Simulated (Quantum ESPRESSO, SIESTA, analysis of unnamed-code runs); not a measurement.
# V_Cu (site 2) in Cu2O (Pn-3m): how far do the levels depend on the basis and the k-points? (SIESTA)

Question: at which Fermi levels does V_Cu (site 2) in Cu2O (Pn-3m) change its charge, and how much of the answer depends on the basis and the k-points? The model is a cell of 72 host atoms with 1 Cu taken out.

Program: SIESTA 5.4.2. Level of theory: SIESTA numerical-orbital DFT, PBEsol, DZP basis, PseudoDojo 0.4.1 potentials converted to PSML; charged supercells in a uniform background, point-charge correction with alignment at far sites. Results are calculated unless marked as measured.

In doubt: a PseudoDojo file used here is known to give poor structures and forces, which bears on pressures, cells, forces and phonons.

## Step 1: The starting structure

The cell holds 71 atoms: 47 Cu and 24 O. Its edges and angles: a = 9.489 Å, b = 12.003 Å, c = 8.487 Å, α = 90.0°, β = 90.0°, γ = 108.4°. It derives from Cu2O (space group Pn-3m). Nearest the centre at fractional (0.667, 0.542, 0.375): O18 at 1.84 Å, O68 at 1.84 Å, Cu6 at 3.00 Å, Cu9 at 3.00 Å, Cu2 at 3.00 Å, Cu24 at 3.00 Å, Cu43 at 3.00 Å, Cu39 at 3.00 Å.

Structure file:

```xyz
71
Lattice="8.4873 4.2436 0.0000 -8.4873 8.4873 0.0000 0.0000 0.0000 8.4873" Properties=species:S:1:pos:R:3 pbc="T T T"
Cu    1.0609    1.0609    1.0609
Cu    1.0609    5.3045    1.0609
Cu    5.3045    5.3045    1.0609
Cu   -1.0609    3.1827    1.0609
Cu    3.1827    3.1827    1.0609
Cu    3.1827    7.4264    1.0609
Cu   -1.0609    1.0609    3.1827
Cu   -1.0609    5.3045    3.1827
Cu    3.1827    5.3045    3.1827
Cu   -3.1827    3.1827    3.1827
Cu    1.0609    3.1827    3.1827
Cu    5.3045    3.1827    3.1827
O     0.0000    0.0000    0.0000
O     0.0000    4.2436    0.0000
O     4.2436    4.2436    0.0000
O    -2.1218    2.1218    2.1218
O     2.1218    2.1218    2.1218
O     2.1218    6.3655    2.1218
Cu    1.0609    1.0609    5.3045
Cu    1.0609    5.3045    5.3045
Cu    5.3045    5.3045    5.3045
Cu   -1.0609    3.1827    5.3045
Cu    3.1827    3.1827    5.3045
Cu    3.1827    7.4264    5.3045
Cu   -1.0609    1.0609    7.4264
Cu   -1.0609    5.3045    7.4264
Cu    3.1827    5.3045    7.4264
Cu   -3.1827    3.1827    7.4264
Cu    1.0609    3.1827    7.4264
Cu    5.3045    3.1827    7.4264
O     0.0000    0.0000    4.2436
O     0.0000    4.2436    4.2436
O     4.2436    4.2436    4.2436
O    -2.1218    2.1218    6.3655
O     2.1218    2.1218    6.3655
O     2.1218    6.3655    6.3655
Cu   -3.1827    5.3045    1.0609
Cu   -3.1827    9.5482    1.0609
Cu    1.0609    9.5482    1.0609
Cu   -5.3045    7.4264    1.0609
Cu   -1.0609    7.4264    1.0609
Cu   -1.0609   11.6700    1.0609
Cu   -5.3045    5.3045    3.1827
Cu   -5.3045    9.5482    3.1827
Cu   -1.0609    9.5482    3.1827
Cu   -7.4264    7.4264    3.1827
Cu   -3.1827    7.4264    3.1827
O    -4.2436    4.2436    0.0000
O    -4.2436    8.4873    0.0000
O     0.0000    8.4873    0.0000
O    -6.3655    6.3655    2.1218
O    -2.1218    6.3655    2.1218
O    -2.1218   10.6091    2.1218
Cu   -3.1827    5.3045    5.3045
Cu   -3.1827    9.5482    5.3045
Cu    1.0609    9.5482    5.3045
Cu   -5.3045    7.4264    5.3045
Cu   -1.0609    7.4264    5.3045
Cu   -1.0609   11.6700    5.3045
Cu   -5.3045    5.3045    7.4264
Cu   -5.3045    9.5482    7.4264
Cu   -1.0609    9.5482    7.4264
Cu   -7.4264    7.4264    7.4264
Cu   -3.1827    7.4264    7.4264
Cu    1.0609    7.4264    7.4264
O    -4.2436    4.2436    4.2436
O    -4.2436    8.4873    4.2436
O     0.0000    8.4873    4.2436
O    -6.3655    6.3655    6.3655
O    -2.1218    6.3655    6.3655
O    -2.1218   10.6091    6.3655
```

Known beforehand: the electronic dielectric constant, 10.93, and the static one, 12.03, from a response run on this crystal (DFPT, PBEsol, Quantum ESPRESSO) at that run's own cell.

The cell's shortest repeat is 8.5 Å.

The primitive cell was relaxed at this level beforehand, to 76.42 Å³.

The defect-free supercell was relaxed beforehand, from displaced atoms: they ended at most 0.03 Å from the sites they started about, so the symmetric structure holds.

## Step 2: Band edges

Levels are counted from the valence top, which comes from the unit cell, dense mesh; the energy of the host comes from the defect-free supercell at the defects' own k-points, so that the host's part of the sampling error cancels.

File host.fdf:

```
SystemName                      Cu2O
SystemLabel                     host
NumberOfSpecies                 2
NumberOfAtoms                   6
%block ChemicalSpeciesLabel
  1   29 Cu
  2    8 O
%endblock ChemicalSpeciesLabel
LatticeConstant                 1.0 Ang
%block LatticeVectors
     4.243638000     0.000000000     0.000000000
     0.000000000     4.243638000     0.000000000
     0.000000000     0.000000000     4.243638000
%endblock LatticeVectors
AtomicCoordinatesFormat         Fractional
%block AtomicCoordinatesAndAtomicSpecies
     0.250000118     0.250000118     0.250000118  1
     0.749999882     0.749999882     0.250000118  1
     0.749999882     0.250000118     0.749999882  1
     0.250000118     0.749999882     0.749999882  1
     0.000000000     0.000000000     0.000000000  2
     0.500000000     0.500000000     0.500000000  2
%endblock AtomicCoordinatesAndAtomicSpecies
%block kgrid.MonkhorstPack
    8   0   0  0.00
    0   8   0  0.00
    0   0   8  0.00
%endblock kgrid.MonkhorstPack
XC.Functional                   GGA
XC.Authors                      PBEsol
PAO.BasisSize                   DZP
PAO.EnergyShift                 0.005 Ry
Mesh.Cutoff                     300 Ry
OccupationFunction              FD
ElectronicTemperature           0.01 eV
MaxSCFIterations                150
SCF.MustConverge                true
SCF.Mixer.Method                Pulay
SCF.Mixer.Weight                0.2
SCF.Mixer.History               10
SCF.DM.Tolerance                1.0e-4
SCF.H.Tolerance                 1.0e-3 eV
WriteForces                     true
Charge.Mulliken                 end
```

Run with:

```
$ OMP_NUM_THREADS=1 siesta host.fdf > host.out
```

What it wrote:

```text
Version         : 5.4.2

                           ***********************
                           *  WELCOME TO SIESTA  *
                           ***********************

[...]
reinit: Reading from file host.fdf

reinit: -----------------------------------------------------------------------
reinit: System Name: Cu2O
reinit: -----------------------------------------------------------------------
reinit: System Label: host
reinit: -----------------------------------------------------------------------

initatom: Reading input for the pseudopotentials and atomic orbitals ----------
Species number:   1 Atomic number:   29 Label: Cu
Species number:   2 Atomic number:    8 Label: O

[... pseudopotential checks and orbital generation ...]

prinput: Basis input

PAO.BasisType split

%block ChemicalSpeciesLabel
    1   29 Cu                      # Species index, atomic number, species label
    2    8 O                       # Species index, atomic number, species label
%endblock ChemicalSpeciesLabel

%block PAO.Basis                 # Define Basis set
# WARNING: This information might be incomplete!
[...]
siesta: Final energy (eV):
siesta:  Band Struct. =   -3054.824283
siesta:       Kinetic =   10074.890907
siesta:       Hartree =    7539.437811
siesta:         Exch. =   -2583.104846
siesta:         Corr. =    -153.734936
siesta:   Exch.-corr. =   -2736.839782
siesta:  Ion-electron =  -25348.127574
siesta:       Ion-ion =  -11042.057831
siesta:         Total =  -21512.696468
siesta:         Fermi =      -2.602012
[...]
siesta: Stress tensor (static) (eV/Ang**3):
siesta:     0.000159    0.000000   -0.000000
siesta:    -0.000000    0.000159    0.000000
siesta:    -0.000000   -0.000000    0.000159
[...]
siesta: Cell volume =         76.421400 Ang**3
[...]
siesta: Pressure (static):
siesta:                Solid            Molecule  Units
siesta:          -0.00000173         -0.00000174  Ry/Bohr**3
siesta:          -0.00015858         -0.00016012  eV/Ang**3
siesta:          -0.25408025         -0.25653874  kBar
[...]
mulliken: Qtot =       88.000

Mulliken Atomic Populations:
Atom #   charge [q] valence [e]  Species
     1     0.442812   18.557188  Cu
     2     0.442812   18.557188  Cu
     3     0.442812   18.557188  Cu
     4     0.442812   18.557188  Cu
     5    -0.885622    6.885622  O
     6    -0.885625    6.885625  O
 Total    -0.000000

Job completed
```

Wall time 48 s (1 MPI rank of Arm Neoverse V1, shared host); peak memory 0.23 GiB.

The gap at this level is 0.46 eV.

Test of the sampling: at one point at (¼, ¼, ¼) the host's energy lies 4 meV an atom below its value on the primitive cell's dense mesh, close enough for the relaxations.

(Part 1 of 4 ends here.)

[Logs are printed without paths, hosts, clocks, repeated set-up lines and the standing remarks that a program may print on its own settings, such as how far it seeks lower states.]

[Hosts, paths, dates, database ids (printed as entryN), source tags and the programs' standing remarks are cut or masked in the printed files.]

[For some hosts the program warned that the k-mesh of the response run may be too coarse for force constants and the static dielectric constant; such warnings are not shown here.]

[Charge tables in the logs are Mulliken or Hirshfeld populations, whose sizes and signs can differ; where basis functions stand at a vacancy, SIESTA counts their charge against the missing atom's valence.]

[In relaxation paths of CP2K, step 0 can be the structure after the first move, since the trajectory file begins there, and the last row can be the final structure solved once more.]

[This study's Quantum ESPRESSO runs used version 7.5.]
